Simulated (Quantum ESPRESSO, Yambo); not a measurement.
# Excitons of SnTe (Fm-3m): kernels and approximations, part 3 of 3

Aim: the absorption spectrum of SnTe (Fm-3m) with electron-hole interaction, and what each part of the kernel does.

Quantum ESPRESSO 7.5 and Yambo 5.3.0; PBE and many-body steps on it, plane waves. Known limits of the many-body steps: not at the basis limit; screening runs away on this mesh; coarse k mesh; bindings not settled in the k mesh.

So far. Step 8 (Finite momentum (q 3)): The lowest state lies at 1.726 eV.

The database entry behind the starting cell differs from later determinations by our own check (about 0.3 % short), so it need not match the best structure at ambient conditions.

## Step 11: Empty states on the mesh, 6×6×6 mesh, 92 bands

This step: Quantum ESPRESSO 7.5; DFT, PBE with spin-orbit coupling, plane waves, norm-conserving pseudopotentials.

pw.in reads:

```
&control
  calculation = 'nscf'
  prefix = 'x'
  outdir = 'o'
  pseudo_dir = 'pseudo'
/
&system
  ibrav = 0
  nat = 2
  ntyp = 2
  ecutwfc = 88.0
  nbnd = 92
  force_symmorphic = .true.
  noncolin = .true.
  lspinorb = .true.
/
&electrons
  conv_thr = 1e-9
  electron_maxstep = 80
  diago_full_acc = .true.
  diago_thr_init = 5e-6
/
ATOMIC_SPECIES
  Sn 118.71 Sn.upf
  Te 127.6 Te.upf
CELL_PARAMETERS angstrom
  -0.0000000000 3.1508500000 3.1508500000
  3.1508500000 -0.0000000000 3.1508500000
  3.1508500000 3.1508500000 -0.0000000000
ATOMIC_POSITIONS crystal
  Sn 0.0000000000 0.0000000000 0.0000000000
  Te 0.5000000000 0.5000000000 0.5000000000
K_POINTS automatic
  6 6 6 0 0 0
```

Command:

```bash
$ OMP_NUM_THREADS=1 mpirun -n 4 pw.x -nk 4 -in pw.in > pw.out
```

Output:

```text
[banner, memory and clock lines left out]
Program PWSCF v.7.5 starts

     Atomic positions and unit cell read from directory:
     o/x.save/

     Message from routine setup:
     using ibrav=0 with symmetry is DISCOURAGED, use correct ibrav instead

     G-vector sticks info

     bravais-lattice index     =            0
     lattice parameter (alat)  =       8.4206  a.u.
     unit-cell volume          =     422.1918 (a.u.)^3
     number of atoms/cell      =            2
     number of atomic types    =            2
     number of electrons       =        46.00
[...]
36.9579  36.9579  37.0543  37.0544

          k = 0.2357 0.2357-0.2357 (  5888 PWs)   bands (ev):

  -148.1552-148.1552-118.3842-118.3842-104.9707-104.9707 -95.2621 -95.2621
[...]
30.6520  30.6520  30.8529  30.8529  31.7495  31.7495  32.4968  32.4968
    32.8366  32.8366  33.0985  33.0985  33.8561  33.8561  33.9529  33.9529
    34.4580  34.4580  35.3651  35.3651

          k =-0.3536-0.3536 0.3536 (  5900 PWs)   bands (ev):

     [... further k-points ...]

     highest occupied, lowest unoccupied level (ev):    11.3645   11.6283

     XML data file, pseudopotentials, collected wavefunctions
```

Run time: 40 s. Hardware: 4 MPI ranks of Arm Neoverse V1, shared host; peak memory 0.65 GiB; 2.7 min of CPU time.

Numbers from this step:

```
gap                                                           : 0.2638 eV
k of the valence top                                          : 0, 0, -0.5
k of the conduction bottom                                    : 0, 0, -0.5
least direct gap                                              : 0.2638 eV
k points computed                                             : 16
lowest point of the top converged band, above the valence top : 21.83 eV
```

On this mesh the gap is 0.264 eV.

## Step 12: Conversion and set-up

This step: Yambo 5.3.0; conversion and set-up on PBE with spin-orbit coupling, plane waves, norm-conserving pseudopotentials.

Command:

```bash
$ (cd o/x.save; p2y > p2y.log; mv SAVE ../..); yambo > setup.log
```

Output:

```text
 Yambo, version 5.3.0

 [02] CORE Variables Setup
 =========================

  [02.01] Unit cells
  ==================

  Cell kind             :  FCC
  Atoms in the cell     :  Sn  Te
  number of Sn atoms    :  1
  number of Te atoms    :  1

  List of atomic masses
  Mass of Sn    :  118.7100
  Mass of Te    :  127.6000

  List of atomic coordinates    : [cc]
  Sn1       :  0.000000  0.000000  0.000000  order 1
  Te1       :  5.954244  5.954244  5.954244  order 2

  Alat factors          :  5.954244  5.954244  5.954244 [a.u.]
  Direct lattice volume :  422.1918 [a.u.]
[...]
Q [ 1]         [rlu]:  0.000000  0.000000  0.000000
 Q [ 2]         [rlu]: -0.50710E-17 -0.50710E-17  0.16667
 Q [ 3]         [rlu]: -0.10142E-16 -0.10142E-16  0.33333
[...]
Q [ 8]         [rlu]: -0.15710E-17  0.16667     -0.33333
 Q [ 9]         [rlu]:  0.10142E-16  0.16667     -0.16667
 Q [10]         [rlu]: -0.22975E-16  0.33333      0.33333
     [... 4 further rows ...]
 Q [15]         [rlu]:  0.166667  0.333333 -0.333333
 Q [16]         [rlu]:  0.166667 -0.500000 -0.333333

  [03.01] X indexes
  =================

   [03.01.01] Sigma indexes
   ========================

 [06] Game Over & Game summary
```

## Step 13: k mesh (6×6×6)

This step: Bethe-Salpeter equation on PBE with a scissors shift with spin-orbit coupling, plane waves, norm-conserving pseudopotentials.

bse10.in reads:

```
optics
bss
bse
em1s
dipoles
rim_cut
RandQpts= 1000000
RandGvec= 1 RL
Chimod= "HARTREE"
BSKmod= "SEX"
BSEmod= "resonant"
BSSmod= "d"
BSENGexx= 30 Ry
BSENGBlk= 4 Ry
% BSEQptR
 1 | 1 |
%
% BSEBands
 43 | 52 |
%
% BEnRange
 0 | 3 | eV
%
% BDmRange
 0.1 | 0.1 | eV
%
BEnSteps= 61
% BLongDir
 1 | 0 | 0 |
%
% BndsRnXs
 1 | 92 |
%
NGsBlkXs= 4 Ry
% LongDrXs
 1 | 1 | 1 |
%
% KfnQP_E
 0.088 | 1.0 | 1.0 |
%
WRbsWF
```

Command:

```bash
$ OMP_NUM_THREADS=2 mpirun -n 2 yambo -F bse10.in -J bse10 -C bse10 > bse10.log
```

Output:

```text
 Yambo, version 5.3.0

 [02] CORE Variables Setup
 =========================

  [... cell, symmetries and grids as in the set-up ...]

  [02.05] Energies & Occupations
  ==============================

  [X] === General ===
  [X] Electronic Temperature                        :  0.000000  0.000000 [eV K]
  [X] Bosonic    Temperature                        :  0.000000  0.000000 [eV K]
  [X] Finite Temperature mode                       : no
  [X] El. density                                   :  0.73527E+24 [cm-3]
[...]
[08.01.04] Independent Particles properties @q1
   ===============================================

   ==========================================================

   [BSE] Exchange components :  1243
   [BSE] Correlation components :    65   385

    [08.01.05.01] Screened interaction header I/O
    =============================================

    [08.01.05.02] Main kernel loop
    ==============================

    [08.01.05.03] Wave-Function Phases
    ==================================

    [BSE] WF phases found       :  30.33854 [o/o]

   [08.01.06] BSE solver(s) @q1
   ============================

   [08.01.07] Diago Solver @q1
   ===========================

 [11] Game Over & Game summary
```

Numbers from this step:

- transitions in the window: 5184
- direct gap of the transition levels: 0.3518 eV
- lowest state: 0.3366 eV
- first strong exciton (over a fiftieth of the strongest listed): 0.3399 eV
- binding of the lowest state below the direct gap: 0.01522 eV
- Coulomb term of one mesh cell: 0.01407 eV

The binding is 1.1 times the screened Coulomb term of one mesh cell (0.01 eV), so it is not shown settled.

The lowest state lies at 0.337 eV, 0.015 eV under the direct gap.

Field along x; broadening 0.1 eV; transition window only. Limits: finite bands, cutoff and mesh; screening runs away on this mesh; exciton not shown settled in the k mesh. Table of ε₂ by photon energy; read off at these points:

| photon energy (eV) | BSE | no electron-hole interaction |
| --- | --- | --- |
| 0.00 | 14.7 | 13.6 |
| 0.10 | 26.4 | 24.0 |
| 0.20 | 58.3 | 51.6 |
| 0.30 | 146 | 132 |
| 0.35 | 168 | 167 |
| 0.40 | 126 | 136 |
| 0.50 | 50.8 | 55.0 |
| 0.60 | 26.8 | 27.6 |
| 0.70 | 19.6 | 19.1 |
| 0.85 | 23.4 | 20.4 |
| 0.95 | 43.4 | 35.2 |
| 1.05 | 66.6 | 61.2 |
| 1.15 | 41.6 | 39.9 |
| 1.25 | 40.4 | 35.1 |
| 1.35 | 59.1 | 44.8 |
| 1.45 | 85.0 | 65.6 |
| 1.55 | 134 | 97.9 |
| 1.60 | 157 | 138 |
| 1.65 | 133 | 159 |
| 1.75 | 69.2 | 97.3 |
| 1.85 | 37.5 | 49.8 |
| 1.95 | 27.6 | 34.1 |
| 2.05 | 17.6 | 22.4 |
| 2.15 | 12.4 | 14.9 |
| 2.30 | 14.5 | 15.5 |
| 2.40 | 15.0 | 18.4 |
| 2.50 | 9.72 | 11.7 |
| 2.60 | 9.58 | 10.5 |
| 2.70 | 15.6 | 16.2 |
| 2.80 | 14.9 | 16.8 |
| 2.90 | 11.7 | 12.7 |
| 3.00 | 14.1 | 15.3 |

The window of bands is narrower than in the first exciton run, so this row is not like for like with it.

## Step 14: The runs together

| run | mesh | transitions | broadening (eV) | direct gap (eV) | lowest state (eV) | binding (eV) | mesh cell's term (eV) | tallest peak (eV) | height |
| --- | --- | --- | --- | --- | --- | --- | --- | --- | --- |
| excitons | 4×4×4 | 2304 | 0.1 | 0.352 | 0.328 | 0.024 | 0.009 | 0.35 | 548 |
| beyond Tamm-Dancoff | 4×4×4 | 1536 | 0.1 | 0.352 | 0.328 | 0.024 | 0.009 | 0.35 | 524 |
| finite momentum (q 2) | 4×4×4 | 1536 | 0.1 | - | 1.112 | - | - | 2.85 | 21.9 |
| finite momentum (q 3) | 4×4×4 | 1536 | 0.1 | - | 1.726 | - | - | 2.40 | 1.07 |
| RPA with local fields (no direct term) | 4×4×4 | 2304 | 0.1 | 0.352 | - | - | - | 0.35 | 543 |
| k mesh (6×6×6) | 6×6×6 | 5184 | 0.1 | 0.352 | 0.337 | 0.015 | 0.014 | 0.35 | 168 |

## Step 15: What came out

```
excitons                               : lowest state 0.328 eV
beyond Tamm-Dancoff                    : lowest state 0.328 eV
finite momentum (q 2)                  : lowest state 1.112 eV (not settled in the k mesh)
finite momentum (q 3)                  : lowest state 1.726 eV (not settled in the k mesh)
RPA with local fields (no direct term) : tallest peak 0.3 eV
k mesh (6×6×6)                         : lowest state 0.337 eV (not settled in the k mesh)
```

**Reading.** On the 4×4×4 mesh the lowest exciton lies at 0.328 eV, 0.024 eV below the direct gap; one cell of the mesh carries a screened Coulomb term of 0.01 eV, so this binding is not shown settled. That state is dark or weak; the first strong one lies at 0.338 eV. Bindings below are those of the lowest state. Beyond Tamm-Dancoff, against «excitons (4×4×4)»: the lowest state stays within 0.01 eV (keys changed: BSEBands, BSEmod, BEnRange, BEnSteps and the band window). Finite momentum (q 2), against «excitons (4×4×4)»: the lowest state moves by +0.785 eV (keys changed: BSEBands, BSEQptR, BEnRange, BEnSteps and the band window). Finite momentum (q 3), against «excitons (4×4×4)»: the lowest state moves by +1.399 eV (keys changed: BSEBands, BSEQptR, BEnRange, BEnSteps and the band window). RPA with local fields (no direct term), against «excitons (4×4×4)»: the tallest peak stays (keys changed: BSKmod, BSSmod and BSHayTrs). k mesh (6×6×6), against «excitons (4×4×4)»: the lowest state moves by +0.009 eV (keys changed: BndsRnXs, NGsBlkXs, BSEBands, BSENGBlk, BEnRange, BEnSteps, the mesh and the band window). A rigid shift treats all transitions alike. In the G0W0 table the openings from the upper filled bands to the empty bands at the same k run from −0.03 to +0.35 eV (median +0.28), where the shift is +0.09 eV, so peaks stand off by such differences. Lines within a few meV of each other can be one level split by numerical noise, or distinct levels. Screening is static and electronic alone, and only transitions inside the band window count. On this mesh the RPA ε∞ passes 90, more than nearly any semiconductor shows; a coarse mesh does this where one point with a narrow direct gap carries much weight. The screening is then too strong, and the G0W0 gap should not be taken as the material's.

[Paths, hosts, dates, memory and timing lines, banners, echoed tables and standing remarks are left out of the program output.]

[Logs are printed without paths, hosts, clocks, repeated set-up lines and the standing remarks that a program may print on its own settings, such as how far it seeks lower states.]

[Runs of the session that timed out or met a known fault of the program may be left out.]

[Hosts, paths, dates, database ids (printed as entryN), source tags and the programs' standing remarks are cut or masked in the printed files.]
